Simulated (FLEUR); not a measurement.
# Collinear magnetic orders of VS2 with FLEUR

Wanted: the moments of VS2 and the energy of each order that was tried.

Method: PBEsol; all-electron FLAPW, Dirac cores, scalar-relativistic bands, in FLEUR MaX-R8.1.

**1. Starting point**

Symmetry: P-3m1, No. 164, trigonal system. Conventional cell: a = 3.270 Å, b = 3.270 Å, c = 5.933 Å, α = 90.00°, β = 90.00°, γ = 120.00°. V has 6 S at 2.36 Å nearest. S has 3 V at 2.36 Å nearest. Farther neighbours and most contacts between anions are not listed.

Coordinates:

```xyz
3
Lattice="3.2697 0.0000 0.0000 -1.6348 2.8316 0.0000 0.0000 0.0000 5.9331" Properties=species:S:1:pos:R:3 pbc="T T T"
V     0.0000    0.0000    0.0000
S     1.6348    0.9439    4.5128
S     0.0000    1.8877    1.4202
```

The cell comes from a database of computed structures and need not be the stable phase.

**2. Run 1 (ferro +)**

The parallel start comes first: it shows whether parallel moments hold.

inpgen writes inp.xml from crystal.txt; cutoffs, mixing, functional, smearing and local orbitals are then set in the file. The k list default-1 (kpts.xml, not shown) is a Γ-centred 8×8×4 mesh; where the ranks do not divide the number of points, some are split in two of half the weight.

Input file inp.xml:

```
<?xml version="1.0" encoding="UTF-8" standalone="no"?>
<fleurInput fleurInputVersion="0.39">
   <comment>
      VS2
   </comment>
   <calculationSetup>
      <cutoffs Kmax="4.36" Gmax="13.1" GmaxXC="13.1" numbands="0"/>
      <scfLoop itmax="90" minDistance="0.00002" maxIterBroyd="15" imix="Anderson" alpha="0.05" precondParam="0.0" spinf="2.0" sdNocoIR="T"/>
      <coreElectrons ctail="T" frcor="F" kcrel="0" coretail_lmax="0"/>
      <xcFunctional name="PBEs" relativisticCorrections="F"/>
      <magnetism jspins="2"/>
      <soc l_soc="F" theta="0.0" phi="0.0" spav="F"/>
      <expertModes spex="0" secvar="F"/>
      <geometryOptimization l_f="F" forcealpha="1.0" forcemix="BFGS" epsdisp="0.00001" epsforce="0.00001"/>
      <ldaU l_linMix="F" mixParam="0.05" spinf="1.0"/>
   </calculationSetup>
   <cell>
      <bzIntegration valenceElectrons="25.0" mode="hist" fermiSmearingEnergy="0.00183747">
         <kPointListSelection listName="default-1"/>
         <xi:include xmlns:xi="http://www.w3.org/2001/XInclude" href="kpts.xml"> </xi:include>
      </bzIntegration>
      <xi:include xmlns:xi="http://www.w3.org/2001/XInclude" href="sym.xml"> </xi:include>
      <bulkLattice scale="1.0">
         <bravaisMatrix>
            <row-1>    6.1787717991218489     0.0000000000377945     0.0000000000000000</row-1>
            <row-2>   -3.0893858995892707     5.3509733421994046     0.0000000000000000</row-2>
            <row-3>    0.0000000000000000     0.0000000000000000    11.2118807228957618</row-3>
         </bravaisMatrix>
      </bulkLattice>
   </cell>
   <atomSpecies>
      <species name="Vanadium (2.001" element="V" atomicNumber="23">
         <mtSphere radius="2.63" gridPoints="869" logIncrement="0.014"/>
         <atomicCutoffs lmax="10" lnonsphr="8"/>
         <electronConfig flipSpins="F">
            <coreConfig>(1s1/2) (2s1/2) (2p1/2) (2p3/2)</coreConfig>
            <valenceConfig>(3s1/2) (3p1/2) (3p3/2) (4s1/2) (3d3/2) (3d5/2)</valenceConfig>
            <stateOccupation state="(3d3/2)" spinUp="0.7005" spinDown="0.4995"/>
            <stateOccupation state="(3d5/2)" spinUp="1.8" spinDown="0.0"/>
         </electronConfig>
         <energyParameters s="4" p="4" d="3" f="4"/>
         <lo type="SCLO" l="0" n="3" eDeriv="0"/>
         <lo type="SCLO" l="1" n="3" eDeriv="0"/>
      </species>
      <species name="Sulfur (S)" element="S" atomicNumber="16">
         <mtSphere radius="1.72" gridPoints="569" logIncrement="0.02"/>
         <atomicCutoffs lmax="6" lnonsphr="4"/>
         <electronConfig flipSpins="F">
            <coreConfig>(1s1/2) (2s1/2) (2p1/2) (2p3/2)</coreConfig>
            <valenceConfig>(3s1/2) (3p1/2) (3p3/2)</valenceConfig>
            <stateOccupation state="(3p1/2)" spinUp="0.666667" spinDown="0.666667"/>
            <stateOccupation state="(3p3/2)" spinUp="1.333333" spinDown="1.333333"/>
         </electronConfig>
         <energyParameters s="3" p="3" d="3" f="4"/>
      </species>
   </atomSpecies>
   <atomGroups>
      <atomGroup species="Vanadium (2.001">
         <relPos label="                   1">.0000000000 .0000000000 .0000000000</relPos>
         <force calculate="T" relaxXYZ="TTT"/>
      </atomGroup>
      <atomGroup species="Sulfur (S)">
         <relPos label="                   2">-1.000/3.000 1.000/3.000 -.2393766700</relPos>
         <relPos label="                   3">1.000/3.000 -1.000/3.000 .2393766700</relPos>
         <force calculate="T" relaxXYZ="TTT"/>
      </atomGroup>
   </atomGroups>
   <output dos="F" band="F" slice="F">
      <bandDOS minEnergy="-.5*Htr" maxEnergy="0.5*Htr" sigma="0.015" storeEVData="T"/>
      <plotting iplot="0" polar="F">
         <plot TwoD="T" vec1="  1.0  0.0  0.0" vec2="  0.0  1.0  0.0" vec3="  0.0  0.0  1.0" zero="  0.0  0.0  0.0" file="plot"/>
      </plotting>
      <moessbauerParams electricFieldGradient="F" isomerShift="F" coreHyperfine="F" valenceHyperfine="F"/>
   </output>
</fleurInput>
```

Input file crystal.txt:

```
VS2
&input film=F cartesian=F /
3.26966522751  0.00000000002  0.00000000000
-1.63483261377  2.83161314888  0.00000000000
0.00000000000  0.00000000000  5.93307177000
1.8897261246
1.0 1.0 1.0

3
23 0.00000000000  0.00000000000  0.00000000000 : 2.001
16 0.66666666667  0.33333333333  0.76062333000
16 0.33333333333  0.66666666667  0.23937667000

&kpt div1=8 div2=8 div3=4 gamma=T /
```

Run with:

```
$ OMP_NUM_THREADS=1 inpgen -f crystal.txt > inpgen.log  # inp.xml is then edited as shown
$ OMP_NUM_THREADS=1 mpirun -n 4 fleur_MPI > fleur.log
```

What it wrote:

```text
Welcome to FLEUR        (www.flapw.de)
      MaX-Release 8.1          (www.max-centre.eu)

 ========== k-point set info ==========
 Selected k-point list: default-1
 k-point list type: mesh
 0 x 0 x 0
 Number of k points: 36

 ------------Calculation Setup---------------------------
 Number of MPI-tasks      :            4
 Number of PE/node        :            4
 Number of OMP-threads    :            1
 k-points in parallel     :            4
 pe's per k-point         :            1
 No of k-point loops      :            9
 Eigenvalue solver        :       lapack
 Number of basis functions:          556
 Approximate size of matrices (H+S) per k-point:         0.005 GB
 --------------------------------------------------------
 Iteration:     1   Distance:      12.06397659 me/bohr^3
 Iteration:     2   Distance:      10.09087474 me/bohr^3
 Iteration:     3   Distance:       6.19182437 me/bohr^3
 Iteration:     4   Distance:       8.48314836 me/bohr^3
 Iteration:     5   Distance:       4.54096834 me/bohr^3
 Iteration:     6   Distance:       5.48771873 me/bohr^3
 Iteration:     7   Distance:       3.19739612 me/bohr^3
 Iteration:     8   Distance:       1.44753578 me/bohr^3
 Iteration:     9   Distance:       1.09130674 me/bohr^3
 Iteration:    10   Distance:       1.06135874 me/bohr^3
 Iteration:    11   Distance:       0.32120791 me/bohr^3
 Iteration:    12   Distance:       0.39128865 me/bohr^3
 Iteration:    13   Distance:       0.17001527 me/bohr^3
 Iteration:    14   Distance:       0.10171325 me/bohr^3
 Iteration:    15   Distance:       0.08179914 me/bohr^3
 Iteration:    16   Distance:       0.04604782 me/bohr^3
 Iteration:    17   Distance:       0.03048369 me/bohr^3
 Iteration:    18   Distance:       0.02238944 me/bohr^3
 Iteration:    19   Distance:       0.01755498 me/bohr^3
 Iteration:    20   Distance:       0.01267101 me/bohr^3
 Iteration:    21   Distance:       0.00752508 me/bohr^3
 Iteration:    22   Distance:       0.00350372 me/bohr^3
 Iteration:    23   Distance:       0.00178232 me/bohr^3
 Iteration:    24   Distance:       0.00032635 me/bohr^3
 Iteration:    25   Distance:       0.00032649 me/bohr^3
 Iteration:    26   Distance:       0.00012478 me/bohr^3
 Iteration:    27   Distance:       0.00003103 me/bohr^3
 Iteration:    28   Distance:       0.00002867 me/bohr^3
 Iteration:    29   Distance:       0.00000790 me/bohr^3

 ********************************************************************
 Run finished successfully
 Stop message:
   all done
 ********************************************************************

--- out.xml (last complete iteration) ---
<iteration numberForCurrentRun="   29" overallNumber="   29">
         <energyParameters units="Htr">
            <atomicEP atomType="1" spin="1" branch="4s" branchLowest="-2.14" branchHighest="1.41" value="0.0787996747"/>
            <atomicEP atomType="1" spin="1" branch="4p" branchLowest="-1.17" branchHighest="1.87" value="0.1951208401"/>
            <atomicEP atomType="1" spin="1" branch="3d" branchLowest="-9.99" branchHighest="0.34" value="0.1914839410"/>
            <atomicEP atomType="1" spin="1" branch="4f" branchLowest="-9.99" branchHighest="2.60" value="0.4883793312"/>
            <loAtomicEP atomType="1" spin="1" branch="3s" branchLowest="-21.70" branchHighest="-2.14" value="-2.1483749625"/>
            <loAtomicEP atomType="1" spin="1" branch="3p" branchLowest="-18.05" branchHighest="-1.17" value="-1.1907059785"/>
            <atomicEP atomType="2" spin="1" branch="3s" branchLowest="-7.30" branchHighest="1.46" value="-0.4132541038"/>
            <atomicEP atomType="2" spin="1" branch="3p" branchLowest="-5.28" branchHighest="2.05" value="-0.1849043779"/>
            <atomicEP atomType="2" spin="1" branch="3d" branchLowest="-9.99" branchHighest="2.51" value="0.0209279792"/>
            <atomicEP atomType="2" spin="1" branch="4f" branchLowest="-9.99" branchHighest="5.98" value="0.1853969270"/>
            <atomicEP atomType="1" spin="2" branch="4s" branchLowest="-2.12" branchHighest="1.43" value="0.0860010613"/>
            <atomicEP atomType="1" spin="2" branch="4p" branchLowest="-1.15" branchHighest="1.89" value="0.2010999214"/>
            <atomicEP atomType="1" spin="2" branch="3d" branchLowest="-9.99" branchHighest="0.36" value="0.2078466073"/>
            <atomicEP atomType="1" spin="2" branch="4f" branchLowest="-9.99" branchHighest="2.62" value="0.4932884365"/>
            <loAtomicEP atomType="1" spin="2" branch="3s" branchLowest="-21.69" branchHighest="-2.12" value="-2.1262093736"/>
            <loAtomicEP atomType="1" spin="2" branch="3p" branchLowest="-18.05" branchHighest="-1.15" value="-1.1687594780"/>
            <atomicEP atomType="2" spin="2" branch="3s" branchLowest="-7.30" branchHighest="1.46" value="-0.4148746197"/>
            <atomicEP atomType="2" spin="2" branch="3p" branchLowest="-5.28" branchHighest="2.05" value="-0.1865076736"/>
            <atomicEP atomType="2" spin="2" branch="3d" branchLowest="-9.99" branchHighest="2.51" value="0.0193366782"/>
            <atomicEP atomType="2" spin="2" branch="4f" branchLowest="-9.99" branchHighest="5.98" value="0.1838071840"/>
         </energyParameters>
         <bandgap value="0.0052646828" units="eV"/>
         <sumValenceSingleParticleEnergies value="-10.6576653727" units="Htr"/>
         <FermiEnergy value="0.2376706070" units="Htr"/>
         <valenceDensity>
            <mtCharges spin="1">
               <mtCharge atomType="1" total="6.5611419" s="1.2073092" p="3.3022148" d="1.9780978" f="0.0557009"/>
               <mtCharge atomType="2" total="1.4344913" s="0.5519777" p="0.8648535" d="0.0167096" f="0.0008407"/>
            </mtCharges>
            <mtCharges spin="2">
               <mtCharge atomType="1" total="5.9329175" s="1.1969796" p="3.2967093" d="1.3643495" f="0.0564308"/>
               <mtCharge atomType="2" total="1.4525987" s="0.5514910" p="0.8865111" d="0.0139150" f="0.0005968"/>
            </mtCharges>
            <spinDependentCharge spin="1" total="12.8073398" interstitial="3.3772152" mtSpheres="9.4301246"/>
            <spinDependentCharge spin="2" total="12.1926602" interstitial="3.3545454" mtSpheres="8.8381149"/>
            <totalCharge value="25.0000000000"/>
         </valenceDensity>
         <coreStates atomType="     1" atomicNumber=" 23" spin="1" kinEnergy="    437.2259614849" eigValSum="   -272.3132729004" lostElectrons=" 0.000000">
            <state n="1" l="0" j="0.5" energy="-196.4515455926" weight="1.0000000000"/>
            <state n="2" l="0" j="0.5" energy="-21.6978662210" weight="1.0000000000"/>
            <state n="2" l="1" j="0.5" energy="-18.2281674295" weight="1.0000000000"/>
            <state n="2" l="1" j="1.5" energy="-17.9678468287" weight="2.0000000000"/>
         </coreStates>
         <coreStates atomType="     1" atomicNumber=" 23" spin="2" kinEnergy="    437.3161753383" eigValSum="   -272.2868830876" lostElectrons=" 0.000000">
            <state n="1" l="0" j="0.5" energy="-196.4516047065" weight="1.0000000000"/>
            <state n="2" l="0" j="0.5" energy="-21.6898769264" weight="1.0000000000"/>
            <state n="2" l="1" j="0.5" energy="-18.2221116385" weight="1.0000000000"/>
            <state n="2" l="1" j="1.5" energy="-17.9616449081" weight="2.0000000000"/>
         </coreStates>
         <coreStates atomType="     2" atomicNumber=" 16" spin="1" kinEnergy="    193.4323868176" eigValSum="   -110.9591397717" lostElectrons=" 0.000841">
            <state n="1" l="0" j="0.5" energy="-87.7946168407" weight="1.0000000000"/>
            <state n="2" l="0" j="0.5" energy="-7.3052515529" weight="1.0000000000"/>
            <state n="2" l="1" j="0.5" energy="-5.3172790108" weight="1.0000000000"/>
            <state n="2" l="1" j="1.5" energy="-5.2709961837" weight="2.0000000000"/>
         </coreStates>
         <coreStates atomType="     2" atomicNumber=" 16" spin="2" kinEnergy="    193.4326461624" eigValSum="   -110.9605802694" lostElectrons=" 0.000841">
            <state n="1" l="0" j="0.5" energy="-87.7948635553" weight="1.0000000000"/>
            <state n="2" l="0" j="0.5" energy="-7.3054773009" weight="1.0000000000"/>
            <state n="2" l="1" j="0.5" energy="-5.3176023232" weight="1.0000000000"/>
            <state n="2" l="1" j="1.5" energy="-5.2713185450" weight="2.0000000000"/>
         </coreStates>
         <allElectronCharges>
            <spinDependentCharge spin="1" total="27.8073398" interstitial="3.3788509" mtSpheres="24.4284889"/>
            <spinDependentCharge spin="2" total="27.1926602" interstitial="3.3561825" mtSpheres="23.8364777"/>
            <totalCharge value="54.9999999863"/>
         </allElectronCharges>
         <magneticMomentsInMTSpheres units="muBohr">
            <globalMagMoment atomType="1" vec="0.00000   0.00000   0.62822"/>
            <localMagMoment atomType="1" vec="0.00000   0.00000   0.62822"/>
            <globalMagMoment atomType="2" vec="0.00000   0.00000  -0.01811"/>
            <localMagMoment atomType="2" vec="0.00000   0.00000  -0.01811"/>
         </magneticMomentsInMTSpheres>
         <moessbauerParams unitsHFF="kG" unitsIS="e/bohr^3" unitsEFG="Htr/bohr^2">
         </moessbauerParams>
         <totalEnergy value="    -1745.5584639199" units="Htr">
            <sumOfEigenvalues value="     -999.0972614429">
               <coreElectrons value="-988.4395960702"/>
               <valenceElectrons value="-10.6576653727"/>
            </sumOfEigenvalues>
            <densityCoulombPotentialIntegral value="-2634.2701932218"/>
            <densityEffectivePotentialIntegral value="-2757.5964543815"/>
            <chargeDenXCDenIntegral value="-94.3597570162"/>
            <FockExchangeEnergyValence value="0.0000000000"/>
            <FockExchangeEnergyCore value="0.0000000000"/>
            <atomTypeDependentContributions atomType="1">
               <electronNucleiInteractionDifferentMTs value="1129.7588684941"/>
               <MadelungTerm value="-4.6258303397"/>
            </atomTypeDependentContributions>
            <atomTypeDependentContributions atomType="2">
               <electronNucleiInteractionDifferentMTs value="930.4763982013"/>
               <MadelungTerm value="-27.7017061964"/>
            </atomTypeDependentContributions>
            <tkbTimesEntropy value="0.0004453456"/>
            <freeEnergy value="-1745.5589092655"/>
            <extrapolationTo0K value="-1745.5586865927"/>
         </totalEnergy>
         <densityConvergence units="me/bohr^3">
            <chargeDensity spin="1" distance="0.0000061650"/>
            <chargeDensity spin="2" distance="0.0000025578"/>
            <overallChargeDensity distance="0.0000051610"/>
            <spinDensity distance="0.0000079033"/>
         </densityConvergence>
      </iteration>
```

Elapsed: 58 s, on 4 MPI ranks of Arm Neoverse V1, shared host; peak memory 0.27 GiB; 3.9 min of CPU time.

Spin moment in the muffin-tin sphere by atom:

| atom | spin moment in the muffin-tin sphere (μB) |
| --- | --- |
| V1 | 0.628 |
| S2 | -0.018 |
| S3 | -0.018 |

Numbers from this step:

- free energy: -47499.0777 eV
- program's band gap on this mesh (in a metal only a level spacing): 0.005265 eV
- magnetization: 0.6147 μB
- final state: ferromagnetic

After 29 cycles the largest moment stands at 0.628 μB.

(Continued in part 2 of 4.)

[Logs and program files are shortened in this print: banners, set-up blocks, solver, clock and traceback lines can be left out without a mark of their own.]

[Logs are printed without paths, hosts, clocks, repeated set-up lines and the standing remarks that a program may print on its own settings, such as how far it seeks lower states.]

[Hosts, paths, dates, database ids (printed as entryN), source tags and the programs' standing remarks are cut or masked in the printed files.]

[Where a cell is said to come from a database of computed structures, the database is the Materials Project.]
